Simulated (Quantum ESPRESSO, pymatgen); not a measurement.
# How much do settings move the PBEsol cell of Ba2CaMoO6?

A determination of Ba2CaMoO6 (doi:10.1016/j.jssc.2011.11.007, 2012; from the Crystallography Open Database) has the symmetry Fm-3m by its coordinates and, in the standard setting, a = 8.3801 Å; the temperature isn't stated. No second independent entry passed a screen for date, conditions and known doubts. An edge of 8.37823 Å at 300 K is reported in arxiv:2011.00103. The calculations give a static lattice, without the thermal and zero-point expansion that the measured cell holds, so a cell somewhat smaller than measured can be the better one. Before PBEsol is judged against this, how far do numerical settings move its result?

Method: plane-wave DFT, scalar-relativistic, without spin-orbit coupling; levels PBEsol, program as each step says, in Quantum ESPRESSO 7.5.

Most raw output is cut from this account.

**1. The structure**

Symmetry: Fm-3m, No. 225, cubic system. Conventional cell: a = 8.380 Å, b = 8.380 Å, c = 8.380 Å, α = 90.00°, β = 90.00°, γ = 90.00°. Nearest to Ba lie 12 O at 2.97 Å. Ca has 6 O at 2.28 Å nearest. Nearest to Mo lie 6 O at 1.91 Å. Nearest to O lie 1 Mo at 1.91 Å and 1 Ca at 2.28 Å and 4 Ba at 2.97 Å. Farther neighbours and most contacts between anions are not listed.

Coordinates:

```cif
data_structure
_symmetry_space_group_name_H-M 'Fm-3m'
_symmetry_Int_Tables_number 225
_cell_length_a 8.3801
_cell_length_b 8.3801
_cell_length_c 8.3801
_cell_angle_alpha 90.000
_cell_angle_beta 90.000
_cell_angle_gamma 90.000
_cell_volume 588.50
loop_
_atom_site_label
_atom_site_type_symbol
_atom_site_symmetry_multiplicity
_atom_site_Wyckoff_symbol
_atom_site_fract_x
_atom_site_fract_y
_atom_site_fract_z
_atom_site_occupancy
Ba1 Ba 8 c 0.25000 0.75000 0.75000 1
Ca1 Ca 4 a 0.00000 0.00000 0.00000 1
Mo1 Mo 4 b 0.50000 0.00000 0.00000 1
O1 O 24 e 0.27186 0.00000 0.00000 1
```

**2. PBEsol, the base run (Quantum ESPRESSO, GBRV 1.5 ultrasoft)**

PBEsol is the base level; it sets the cell against which the other runs are read. The cutoff is 544 eV.

pw.in

```
&control
  calculation = 'vc-relax'
  pseudo_dir = './'
  outdir = './tmp'
  disk_io = 'none'
  tstress = .true.
  tprnfor = .true.
  forc_conv_thr = 3.89e-04
  etot_conv_thr = 1.0e-4
  nstep = 60
/
&system
  ibrav = 0
  nat = 10
  ntyp = 4
  ecutwfc = 40
  ecutrho = 240
  occupations = 'smearing'
  smearing = 'fd'
  degauss = 0.00367
/
&electrons
  conv_thr = 5.0e-08
  mixing_beta = 0.4
  electron_maxstep = 120
/
&ions
/
&cell
  press_conv_thr = 0.15
/
ATOMIC_SPECIES
  Ba 137.327 ba_pbesol_v1.uspp.F.UPF
  Ca 40.078 ca_pbesol_v1.uspp.F.UPF
  Mo 95.950 mo_pbesol_v1.uspp.F.UPF
  O 15.999 o_pbesol_v1.2.uspp.F.UPF
CELL_PARAMETERS angstrom
  0.00000000 4.19005650 4.19005650
  4.19005650 0.00000000 4.19005650
  4.19005650 4.19005650 0.00000000
ATOMIC_POSITIONS crystal
  Ba 0.25000000 0.25000000 0.25000000
  Ba 0.75000000 0.75000000 0.75000000
  Ca 0.00000000 0.00000000 0.00000000
  Mo 0.50000000 0.50000000 0.50000000
  O 0.72814000 0.27186000 0.27186000
  O 0.27186000 0.72814000 0.27186000
  O 0.27186000 0.72814000 0.72814000
  O 0.72814000 0.27186000 0.72814000
  O 0.27186000 0.27186000 0.72814000
  O 0.72814000 0.72814000 0.27186000
K_POINTS automatic
  6 6 6 0 0 0
```

Launch:

```
$ OMP_NUM_THREADS=1 mpirun -n 4 pw.x -nk 4 -in pw.in > pw.x.log
```

It took 3.7 min on 4 MPI ranks of Arm Neoverse N1, shared host; peak memory 0.91 GiB; 15 min of CPU time.

Step by step:

```
step  energy less that of the first step (eV)  largest force (eV/Å)  volume (Å³)
   1                                   0.0000                0.3359       147.13
   2                                  -0.0115                0.1159       146.64
   3                                  -0.0163                0.0110       145.53
   4                                  -0.0163                0.0019       145.45
   5                                  -0.0154                0.0018       145.45
```

```
conventional cell, symmetrised  before  after  change
                         a (Å)   8.380  8.348  -0.4 %
                         b (Å)   8.380  8.348  -0.4 %
                         c (Å)   8.380  8.348  -0.4 %
              volume (Å³/atom)   14.71  14.54  -1.1 %
```

The atoms that moved most (Å, as changes of fractional coordinates times the final cell):

```
atom      dx      dy      dz  length
  O7   0.013   0.000   0.000   0.013
  O8   0.000   0.013   0.000   0.013
 O10   0.000   0.000   0.013   0.013
  O5  -0.013   0.000   0.000   0.013
  O9   0.000   0.000  -0.013   0.013
  O6   0.000  -0.013   0.000   0.013
```

The relaxed structure:

```
CELL_PARAMETERS angstrom
0.00000 4.17407 4.17407
4.17407 0.00000 4.17407
4.17407 4.17407 0.00000
ATOMIC_POSITIONS crystal
Ba 0.25000 0.25000 0.25000
Ba 0.75000 0.75000 0.75000
Ca 0.00000 0.00000 0.00000
Mo 0.50000 0.50000 0.50000
O 0.72965 0.27035 0.27035
O 0.27035 0.72965 0.27035
O 0.27035 0.72965 0.72965
O 0.72965 0.27035 0.72965
O 0.27035 0.27035 0.72965
O 0.72965 0.72965 0.27035
```

Quantum ESPRESSO ends a cell relaxation with one calculation on a basis chosen anew, whose energy isn't comparable with those of the walk. The program keeps the symmetry of the start, so no distortion to lower symmetry was tested.

Conventional cell: a = 8.3481 Å (-0.38 %); volume 14.545 Å³ an atom.

PBEsol: volume error -1.1 %.

**3. PBEsol, k-mesh 3×3×3**

This run takes the base input with another k-mesh, to see whether the cell has converged in Brillouin-zone sampling.

Edit pw.in of step 2 so:

```diff
@@ -52,2 +52,2 @@
 K_POINTS automatic
-  6 6 6 0 0 0
+  3 3 3 0 0 0
```

The job ended after 99 s (4 MPI ranks; peak memory 0.87 GiB; 6.6 min of CPU time).

Conventional cell: a = 8.3488 Å (-0.37 %); volume 14.548 Å³ an atom.

PBEsol, k-mesh 3×3×3: volume error -1.1 %, against -1.1 % for PBEsol; the edges move by 0.01 % at most.

**4. PBEsol, cutoff 735 eV**

This run takes the base input with another plane-wave cutoff, for wavefunctions and density alike. Stress converges more slowly with the basis than energy does, so cells feel a low cutoff first.

Edit pw.in of step 3 so:

```diff
@@ -15,4 +15,4 @@
   ntyp = 4
-  ecutwfc = 40
-  ecutrho = 240
+  ecutwfc = 54
+  ecutrho = 324
   occupations = 'smearing'
@@ -52,2 +52,2 @@
 K_POINTS automatic
-  3 3 3 0 0 0
+  6 6 6 0 0 0
```

The job ended after 6.4 min (4 MPI ranks; peak memory 1.2 GiB; 26 min of CPU time).

Conventional cell: a = 8.3456 Å (-0.41 %); volume 14.532 Å³ an atom.

PBEsol, cutoff 735 eV: volume error -1.2 %, against -1.1 % for PBEsol; the edges move by 0.03 % at most.

**5. PBEsol, k-mesh 4×4×4**

Edit pw.in of step 4 so:

```diff
@@ -15,4 +15,4 @@
   ntyp = 4
-  ecutwfc = 54
-  ecutrho = 324
+  ecutwfc = 40
+  ecutrho = 240
   occupations = 'smearing'
@@ -52,2 +52,2 @@
 K_POINTS automatic
-  6 6 6 0 0 0
+  4 4 4 0 0 0
```

It took 2.3 min on 4 MPI ranks; peak memory 0.89 GiB.

Conventional cell: a = 8.3481 Å (-0.38 %); volume 14.545 Å³ an atom.

PBEsol, k-mesh 4×4×4: volume error -1.1 %, against -1.1 % for PBEsol; the edges move by 0.00 % at most.

**6. PBEsol, k-mesh 8×8×8**

Edit pw.in of step 5 so:

```diff
@@ -52,2 +52,2 @@
 K_POINTS automatic
-  4 4 4 0 0 0
+  8 8 8 0 0 0
```

Wall time 6.4 min (4 MPI ranks); peak memory 0.96 GiB; 25 min of CPU time.

Conventional cell: a = 8.3481 Å (-0.38 %); volume 14.545 Å³ an atom.

PBEsol, k-mesh 8×8×8: volume error -1.1 %, against -1.1 % for PBEsol; the edges move by 0.00 % at most.

**7. PBEsol (QE, PseudoDojo)**

Quantum ESPRESSO runs PBEsol again with another set of potentials, PseudoDojo 0.4.1 norm-conserving, and a cutoff of 1143 eV that wasn't tested.

Edit pw.in of step 6 so:

```diff
@@ -15,4 +15,4 @@
   ntyp = 4
-  ecutwfc = 40
-  ecutrho = 240
+  ecutwfc = 84
+  ecutrho = 336
   occupations = 'smearing'
@@ -32,6 +32,6 @@
 ATOMIC_SPECIES
-  Ba 137.327 ba_pbesol_v1.uspp.F.UPF
-  Ca 40.078 ca_pbesol_v1.uspp.F.UPF
-  Mo 95.950 mo_pbesol_v1.uspp.F.UPF
-  O 15.999 o_pbesol_v1.2.uspp.F.UPF
+  Ba 137.327 Ba.upf
+  Ca 40.078 Ca.upf
+  Mo 95.950 Mo.upf
+  O 15.999 O.upf
 CELL_PARAMETERS angstrom
@@ -52,2 +52,2 @@
 K_POINTS automatic
-  8 8 8 0 0 0
+  6 6 6 0 0 0
```

Wall time 9.2 min (4 MPI ranks); peak memory 0.88 GiB.

Conventional cell: a = 8.3404 Å (-0.47 %); volume 14.504 Å³ an atom.

PBEsol (QE, PseudoDojo): volume error -1.4 %, against -1.1 % for PBEsol; the edges move by 0.09 % at most.

**8. All runs together**

```
                    run  Δa (%)  ΔV (%)  largest atom shift from the start (Å)  wall time
                 PBEsol   -0.38    -1.1                                  0.013    3.7 min
   PBEsol, k-mesh 3×3×3   -0.37    -1.1                                  0.012       99 s
  PBEsol, cutoff 735 eV   -0.41    -1.2                                  0.013    6.4 min
   PBEsol, k-mesh 4×4×4   -0.38    -1.1                                  0.013    2.3 min
   PBEsol, k-mesh 8×8×8   -0.38    -1.1                                  0.013    6.4 min
PBEsol (QE, PseudoDojo)   -0.47    -1.4                                  0.013    9.2 min
```

Shifts are changes of fractional coordinates times the final cell. Quantum ESPRESSO times are on 4 MPI ranks of Arm Neoverse N1, shared host.

**9. Results**

- measured volume: 14.713 Å³ an atom
- PBEsol, base settings: 14.545 Å³ an atom (-1.1 %)
- range over the runs of the table: -1.4 to -1.1 %

What this shows: Among the runs of the table, settings and potentials move the PBEsol volume by 0.3 points at most (PBEsol (QE, PseudoDojo)) and single edges by 0.09 %, against a volume error of -1.1 % in the base run. A denser mesh and a higher cutoff move no edge by more than 0.04 %. With other potentials the volume differs by -0.3 points (PBEsol (QE, PseudoDojo)); their own cutoffs and meshes weren't tested, so this compares set-ups and not programs. Thermal and zero-point motion add to the measured volume, from a few tenths of a percent in stiff or open networks to a few percent in soft salts, soft metals and crystals of the lightest elements. A static lattice lacks it, so the fair target lies below the measured volume, by an amount that wasn't calculated. The series held 9 more runs that this account leaves out, of which 2 used unsound settings on purpose. Their results may lie outside the ranges given here.

[Logs are printed without paths, hosts, clocks, repeated set-up lines and the standing remarks that a program may print on its own settings, such as how far it seeks lower states.]

[Hosts, paths, dates, database ids (printed as entryN), source tags and the programs' standing remarks are cut or masked in the printed files.]

[Quantum ESPRESSO's closing line is left out.]
